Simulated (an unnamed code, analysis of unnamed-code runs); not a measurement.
## monolayer ZrS2 with S_Zr

Question: what does S_Zr cost in monolayer ZrS2, which spin state does it take, and where do its states lie against the vacuum level? Model: a cell of 27 host atoms with 1 Zr taken out and 1 S put in, with vacuum above and below.

Program: the unnamed code. Level of theory: plane-wave PAW DFT, PBEsol; supercells relaxed in a periodic cell with vacuum, the primitive cell and the final single points with the Coulomb interaction cut along the normal. Results are calculated unless marked as measured.

**1. Starting point**

The cell holds 27 atoms: 8 Zr and 19 S. Its edges and angles: a = 10.898 Å, b = 10.898 Å, c = 33.000 Å, α = 90.0°, β = 90.0°, γ = 120.0°. It derives from ZrS2 (ZrS2 monolayer (from P-3m1)), repeated 3×3×1. Vacuum lies along c. Nearest the centre at fractional (0.667, 0.667, 0.500): S22 at 0.00 Å, S26 at 2.55 Å, S27 at 2.55 Å, S23 at 2.55 Å, S18 at 2.55 Å, S14 at 2.55 Å, S15 at 2.55 Å, Zr7 at 3.63 Å.

Structure file:

```xyz
27
Lattice="10.8980 0.0000 0.0000 -5.4490 9.4379 0.0000 0.0000 0.0000 33.0000" Properties=species:S:1:pos:R:3
Zr   -1.8163    3.1460   16.5000
S     0.0000    2.0973   15.0522
S     1.8163    1.0487   17.9478
Zr   -3.6327    6.2919   16.5000
S    -1.8163    5.2433   15.0522
S     0.0000    4.1946   17.9478
Zr   -5.4490    9.4379   16.5000
S    -3.6327    8.3893   15.0522
S    -1.8163    7.3406   17.9478
Zr    1.8163    3.1460   16.5000
S     3.6327    2.0973   15.0522
S     5.4490    1.0487   17.9478
Zr    0.0000    6.2919   16.5000
S     1.8163    5.2433   15.0522
S     3.6327    4.1946   17.9478
Zr   -1.8163    9.4379   16.5000
S     0.0000    8.3893   15.0522
S     1.8163    7.3406   17.9478
Zr    5.4490    3.1460   16.5000
S     7.2653    2.0973   15.0522
S     9.0816    1.0487   17.9478
S     3.6327    6.2919   16.5000
S     5.4490    5.2433   15.0522
S     7.2653    4.1946   17.9478
Zr    1.8163    9.4379   16.5000
S     3.6327    8.3893   15.0522
S     5.4490    7.3406   17.9478
```

The cell's shortest repeat is 10.9 Å.

**2. The perfect sheet**

One layer is cut from the bulk crystal and relaxed, atoms and in-plane cell, with the Coulomb interaction cut along the normal so that the layer doesn't feel its images.

Contents of cell/input.yaml:

```yaml
crystal:
  lattice:
    - [3.691383, 0.0, 0.0]
    - [-1.845691, 3.196831, 0.0]
    - [0.0, 0.0, 26.874465]
  atoms:
    - { symbol: Zr, position: [0.0, 1.0, 0.5] }
    - { symbol: S, position: [0.3333333, 0.6666667, 0.4465205] }
    - { symbol: S, position: [0.6666667, 0.3333333, 0.5534795] }
  periodic: [true, true, false]
basis:
  ecutwfc: 420
  xc_grid: 2
hamiltonian:
  xc: pbesol
kpoints:
  mp_grid: { grid: [10, 10, 1] }
scf:
  occupations: { method: fermi_dirac, width: 0.02 }
  max_iter: 80
relax:
  f_tol: 0.005
  max_steps: 60
  cell: {}
output:
  forces: true
checkpoint:
  write: "../cell.run"
  compress: false
  write_wavefunctions: false
  write_every: 100000
```

Command:

```
> dft run input.yaml --threads 4 --pin off --max-ram 15073MiB --backend cpu --events-out ev --progress --plain --runs-dir out
```

Numbers of over 12 decimals in the logs are rounded to 6 here.

The program printed:

```text
[... repeated set-up lines and file paths are left out, and long positions are rounded to six places ...]
Warning: crystal.periodic: the lattice vector that does not repeat stood 0.000° off the slab's normal, 26.874 Å along it as the deck builds it. [...]
crystal.periodic: the lattice vector that does not repeat stood 0.000° off the slab's normal, 26.874 Å along it as the deck builds it. [...]
Engine: dft, aarch64-unknown-linux-gnu
Pseudopotentials: kind: paw
Pseudopotential: Zr, paw, valence charge 12, recommended cutoff 420 eV (normal), Zr.paw
Pseudopotential: S, paw, valence charge 6, recommended cutoff 420 eV (normal), S.paw
Functional definition: PBEsol
  exchange = pbesol_x
  correlation = pbesol_c
Crystal: 3 atoms, lattice volume = 348.699 Å³
Basis set: ecut = 420 eV, 6807 PW (Γ), exchange–correlation on 50×50×400 points (8 copies of the dense FFT grid, shifted against one another)
Bands: 16, of which v1, the nominal top of the filled ones, is band 12 counted from 1 (11 counted from 0)
Symmetry: 12 space group operations
Space group: P-3m1 (ITA 164), of the structure as read, at distance tolerance 7.0e-5 Å
k-points: 14 of 100
Non-local potential: Zr, projectors of the file, l = 0: 3, l = 1: 2, l = 2: 2, l = 3: 2
Non-local potential: S, projectors of the file, l = 0: 2, l = 1: 2, l = 2: 2
PAW form: soft (Blöchl's): semilocal exchange-correlation on the pseudo side does not see the compensation charge
PAW frozen core: Zr, regenerated for the run's functional, and the local potential with it (the file was generated under x = pbe(κ = 0.804, μ = 0.219515), c = pbe(β = 0.066725))
PAW frozen core: S, regenerated for the run's functional, and the local potential with it (the file was generated under x = pbe(κ = 0.804, μ = 0.219515), c = pbe(β = 0.066725))
PAW one-centre angular grid: Zr, 590 points (default); XC on 64 Gauss nodes
PAW one-centre angular grid: S, 110 points (default); XC on 64 Gauss nodes
Initial density: superposition of atomic densities (neutral atoms: chi_scale 0, normalization atom), corrected by the library's trained network
Initial wavefunctions: pseudopotential atomic-orbital guess
Functional: x = pbesol(κ = 0.804, μ = 0.123457), c = pbesol(β = 0.046)
SCF iter   1: F=—  HF=-5903.101713 eV  |F-HF|=—  |Δ(HF+E_count)|=         —  Δρ=2.48e-3  dr2=4.20e-2  ethr=1.77e-3  ⟨swp⟩=13.5  Hψ=2078  notcnv=0
preconditioner: auto → none  [insulator: Δε(μ)=1.083 eV  Ē_g=7.597 eV  σ=0.020 eV  W_gap=1.00  n_scr=16 (ndim 8)  ℏωp=8.0 eV  f_vac=0.772  D(μ)=0.00/eV (n_scr^D=0)  ε∞_Penn≈2.1]
SCF iter   2: F=—  HF=-5903.102416 eV  |F-HF|=—  |Δ(HF+E_count)|=   7.02e-4  Δρ=2.01e-3  dr2=4.56e-2  ethr=1.75e-4  ⟨swp⟩=4.7  Hψ=697  notcnv=0
[...]
relax step   1: F+E_penalty+E_count = -5903.09398893 eV  Δ(F+E_penalty+E_count) = +0.000e0 eV  max|allowed force component| = 1.897e-1 eV/Å  Δτ_max = 0.0000 Å  P = -1.850 N/m  Ω = 348.699 Å³  fix = [c, alpha, beta]  reactions: c -0.000 N/m  (7 SCF iters, dr2 threshold 1.00e-7 eV, accepted)
[...]
relax step   2: F+E_penalty+E_count = -5903.11164949 eV  Δ(F+E_penalty+E_count) = -1.766e-2 eV  max|allowed force component| = 1.556e-1 eV/Å  Δτ_max = 0.0057 Å  P = +0.251 N/m  Ω = 338.810 Å³  energy of the carried Pulay correction = +1.764e-4 eV  fix = [c, alpha, beta]  reactions: c +0.000 N/m  (6 SCF iters, dr2 threshold 3.00e-7 eV, accepted)
[...]
relax step   5: F+E_penalty+E_count = -5903.11373410 eV  Δ(F+E_penalty+E_count) = +1.787e-4 eV  max|allowed force component| = 2.629e-3 eV/Å  Δτ_max = 0.0000 Å  P = +0.026 N/m  Ω = 337.692 Å³  fix = [c, alpha, beta]  reactions: c +0.000 N/m  stress off target by 2.57e-2 N/m on what of the cell is left free  SCF on the basis re-selected at this cell (its energy is not comparable with the rows above)  (6 SCF iters)
basis re-selected at this cell: Δ(F+E_penalty+E_count) = +1.787e-4 eV, ΔP = -0.001 N/m vs the last step (what re-selecting the basis moved, of the pressure what is left beyond the Pulay correction that the steps carried, after the strain that the cell walked [...]
SCF converged after 6 iterations
Free energy (F): -5903.113734 eV
Harris-Foulkes:  -5903.113734 eV  (|F-HF|=6.37e-12)
Internal energy: -5903.113734 eV  (E = F + TS)
E sigma→0 (E₀):  -5903.113734 eV
Fermi energy:    -5.865735 eV
--- Per-component energies (eV) ---
  E_band       = -484.528552
  E_kinetic    = 546.845059
  E_local      = -28575.101988  (includes V_loc(G=0)·N_el)
  E_nonlocal   = 136.645928
  E_hartree    = 13931.776522
  E_xc         = -353.434082
  E_vxc        = -365.896187  (∫ρ·V_xc dr)
  E_paw        = -4067.733252  (= ΣΔE_a)
  E_vpaw       = -90.574337  (= ΣTr[D̂ρ^β])
  E_aug_tail   = 0.000025  (compensation charges beyond the density's cutoff)
  E_ewald      = 12477.598434
  E_core_change = 0.289619  (= ΣΔE_core)
  E_smearing   = -0.000000  (= −TS)
  E_closure    = -0.000000  (closes the sum)
  Σ components = -5903.113734   (vs F -5903.113734, Δ=0.00e0)
--- Forces (eV/Å), atoms counted from 1 ---
  atom   1  Zr     0.00000000    -0.00000000     0.00000000
  atom   2  S     -0.00000000    -0.00000000    -0.00262925
  atom   3  S      0.00000000     0.00000000     0.00262925
  max |Σ_I F_I| component: 1.85e-17 eV/Å
--- 2D stress c σ (N/m, compression-positive) ---
        0.025726       0.000000       0.000000
        0.000000       0.025726      -0.000000
        0.000000      -0.000000       0.000000
  P = ½ c Tr σ = 0.0257 N/m
--- Relaxed structure (4 steps of the walk, 4 accepted, 1 SCFs on fresh bases) ---
  F+E_penalty+E_count = -5903.11373410 eV   max|allowed force component| = 2.629e-3 eV/Å   (the final SCF, on the basis selected at the relaxed cell)
  cell:  # Å, volume = 337.6920 Å³
    - [3.632655, -2.840824921906978e-7, 0]
    - [-1.816327, 3.145972, 0]
    - [0, 0, 29.54893180387]
  atoms:
    - { symbol: Zr, position: [0, 1.0, 0.454745] }
    - { symbol: S, position: [0.333333, 0.666667, 0.405749] }
    - { symbol: S, position: [0.666667, 0.333333, 0.503741] }
```

It took 9.3 s on 4 threads of Arm Neoverse V1, shared host; peak memory 0.6 GiB; 30 s of CPU time.

The in-plane vectors went from 3.691 and 3.691 Å, as in the bulk, to 3.633 and 3.633 Å; the layer is 2.90 Å thick between its outer atoms.

**3. Does the sheet stay flat and symmetric?**

The defect-free supercell is relaxed from atoms displaced by 0.08 Å at random. A buckling or a charge-density wave of the sheet itself would otherwise be counted to the defect.

Contents of pristine.relax/input.yaml:

```yaml
crystal:
  lattice:
    - [10.897965383, -8.522e-07, 0.0]
    - [-5.4489819534, 9.4379152974, 0.0]
    - [0.0, 0.0, 15.0]
  atoms:
    - { symbol: Zr, position: [0.0, 0.3333333333, 0.5] }
    - { symbol: S, position: [0.1111111111, 0.2222222222, 0.4034820293] }
    - { symbol: S, position: [0.2222222222, 0.1111111111, 0.5965179707] }
    - { symbol: Zr, position: [0.0, 0.6666666667, 0.5] }
[... 17 atom lines left out ...]
    - { symbol: Zr, position: [0.6666666667, 0.6666666667, 0.5] }
    - { symbol: S, position: [0.7777777778, 0.5555555556, 0.4034820293] }
    - { symbol: S, position: [0.8888888889, 0.4444444444, 0.5965179707] }
    - { symbol: Zr, position: [0.6666666667, 1.0, 0.5] }
    - { symbol: S, position: [0.7777777778, 0.8888888889, 0.4034820293] }
    - { symbol: S, position: [0.8888888889, 0.7777777778, 0.5965179707] }
basis:
  ecutwfc: 420
  xc_grid: 2
hamiltonian:
  xc: pbesol
kpoints:
  mp_grid: { grid: [2, 2, 1] }
scf:
  occupations: { method: fermi_dirac, width: 0.01 }
  max_iter: 80
output:
  forces: true
relax:
  f_tol: 0.015
  max_steps: 100
  random_displacement: { amplitude: 0.08, seed: 4607 }
```

The program printed:

```text
[...]
Crystal: 27 atoms, lattice volume = 1542.811 Å³
Basis set: ecut = 420 eV, 30183 PW (Γ), exchange–correlation on 150×150×216 points (8 copies of the dense FFT grid, shifted against one another)
Bands: 135, of which v1, the nominal top of the filled ones, is band 108 counted from 1 (107 counted from 0)
Symmetry: 1 space group operations
k-points: 4
[...]
SCF iter   1: F=—  HF=-53127.267802 eV  |F-HF|=—  |Δ(HF+E_count)|=         —  Δρ=3.20e-3  dr2=3.04e-1  ethr=1.77e-3  ⟨swp⟩=7.0  Hψ=2286  notcnv=0  defer=44
[...]
SCF iter   8: F=-53127.212839 eV  HF=-53127.212839 eV  |F-HF|=7.41e-9  |Δ(HF+E_count)|=   1.40e-7  Δρ=4.47e-6  dr2=5.96e-7  ethr=2.60e-9  ⟨swp⟩=4.0  Hψ=1476  notcnv=0
SCF 1 converged in 8 iterations: F = -53127.212839 eV  dr2 = 5.96e-7
[...]
- { symbol: Zr, position: [-0.000354, 0.666360, 0.499905] }
    - { symbol: S, position: [0.110724, 0.555336, 0.403290] }
    - { symbol: S, position: [0.221792, 0.444179, 0.596228] }
    - { symbol: Zr, position: [-0.000355, 0.999717, 0.499630] }
    - { symbol: S, position: [0.110736, 0.888505, 0.403269] }
    - { symbol: S, position: [0.221941, 0.777561, 0.596227] }
    - { symbol: Zr, position: [0.332979, 0.333065, 0.499928] }
    - { symbol: S, position: [0.444126, 0.222049, 0.403341] }
    - { symbol: S, position: [0.555105, 0.110787, 0.596246] }
    - { symbol: Zr, position: [0.333002, 0.666403, 0.499723] }
[...]
- { symbol: Zr, position: [0.332957, 0.999712, 0.499646] }
[...]
- { symbol: Zr, position: [0.666283, 0.333027, 0.499824] }
[...]
- { symbol: Zr, position: [0.666342, 0.666396, 0.499580] }
    - { symbol: S, position: [0.777491, 0.555222, 0.403310] }
    - { symbol: S, position: [0.888554, 0.444073, 0.596254] }
    - { symbol: Zr, position: [0.666312, 0.999729, 0.499870] }
    - { symbol: S, position: [0.777383, 0.888670, 0.403218] }
    - { symbol: S, position: [0.888453, 0.777536, 0.596175] }
[key lines of the parts left out:]
SCF converged after 7 iterations
Free energy (F): -53127.920729 eV
Fermi energy:    -0.594093 eV
```

Elapsed: 68 s, on 4 threads; peak memory 4.1 GiB; 4.3 min of CPU time.

A first try of the k-points missed the dense mesh's energy by 64 meV an atom, so the mesh was refined. At a 2×2×1 Γ-centred mesh the symmetric supercell lies within 4 meV an atom of the primitive cell's dense mesh.

It returns to the energy of the symmetric cell, so the symmetric sheet is kept as the host.

**4. Band edges against the vacuum level**

With the interaction cut along the normal, the potential far from the sheet is the zero of energy, so band edges and defect states of different cells share one scale, as long as a cell has no dipole along the normal.

Contents of host/input.yaml:

```yaml
crystal:
  lattice:
    - [3.6326551277, -2.841e-07, 0.0]
    - [-1.8163273178, 3.1459717658, 0.0]
    - [0.0, 0.0, 33.0]
  atoms:
    - { symbol: Zr, position: [0.0, 1.0, 0.5] }
    - { symbol: S, position: [0.3333333333, 0.6666666667, 0.4561281952] }
    - { symbol: S, position: [0.6666666667, 0.3333333333, 0.5438718048] }
  periodic: [true, true, false]
basis:
  ecutwfc: 420
  xc_grid: 2
hamiltonian:
  xc: pbesol
kpoints:
  mp_grid: { grid: [6, 6, 1] }
  band_path: { path: [VBM, CBM], npoints: 1 }
scf:
  occupations: { method: fixed }
  max_iter: 80
output:
  forces: true
  eigenvalues: true
  write_potential: true
  volumetric_format: npy
```

The program printed:

```text
[...]
Crystal: 3 atoms, lattice volume = 377.132 Å³
Basis set: ecut = 420 eV, 7287 PW (Γ), exchange–correlation on 50×50×450 points (8 copies of the dense FFT grid, shifted against one another)
Bands: 16, of which v1, the nominal top of the filled ones, is band 12 counted from 1 (11 counted from 0)
Symmetry: 12 space group operations
[...]
k-points: 7 of 36
[...]
SCF iter   1: F=—  HF=-5903.107837 eV  |F-HF|=—  |Δ(HF+E_count)|=         —  Δρ=2.14e-3  dr2=3.24e-2  ethr=1.77e-3  ⟨swp⟩=7.1  Hψ=719  notcnv=0  defer=13
[...]
SCF iter   7: F=-5903.102296 eV  HF=-5903.102296 eV  |F-HF|=3.85e-9  |Δ(HF+E_count)|=   1.08e-7  Δρ=8.30e-7  dr2=4.99e-9  ethr=4.17e-10  ⟨swp⟩=24.6  Hψ=1412  notcnv=0
SCF 1 converged in 7 iterations: F = -5903.102296 eV  dr2 = 4.99e-9
[...]
NSCF: frozen V_eff on 7 k-points
[...]
WARN: The output density's exchange-correlation potential varies sharply where the density is thin. Do not read a vacuum level from v_tot or v_xc, or from such a field of the output density. [...]
SCF converged after 7 iterations
Free energy (F): -5903.102296 eV
[...]
Internal energy: -5903.102296 eV  (E = F + TS)
E sigma→0 (E₀):  -5903.102296 eV
Fermi energy:    -6.375083 eV
[...]
--- Forces (eV/Å), atoms counted from 1 ---
  atom   1  Zr    -0.00000000     0.00000000     0.00000000
  atom   2  S     -0.00000000     0.00000000     0.00825610
  atom   3  S     -0.00000000    -0.00000000    -0.00825610
  max |Σ_I F_I| component: 5.55e-17 eV/Å
--- Band table (eV; the first three rows and the last of 7) ---
[...]
[... further k-points left out ...]
```

Elapsed: 2.9 s, on 4 threads; peak memory 0.59 GiB.

The band edges were searched for over the zone, on the density of this mesh. The valence top lies 6.38 eV and the conduction bottom 5.34 eV below the vacuum level: a gap of 1.03 eV.

[end of part 1 of 2]

[Logs are printed without paths, hosts, clocks, repeated set-up lines and the standing remarks that a program may print on its own settings, such as how far it seeks lower states.]

[Hosts, paths, dates, database ids (printed as entryN), source tags and the programs' standing remarks are cut or masked in the printed files.]

[Maps of the electrostatic potential energy from the unnamed code leave out the sawtooth potential of an applied field or a dipole correction, so their vacuum need not be flat.]
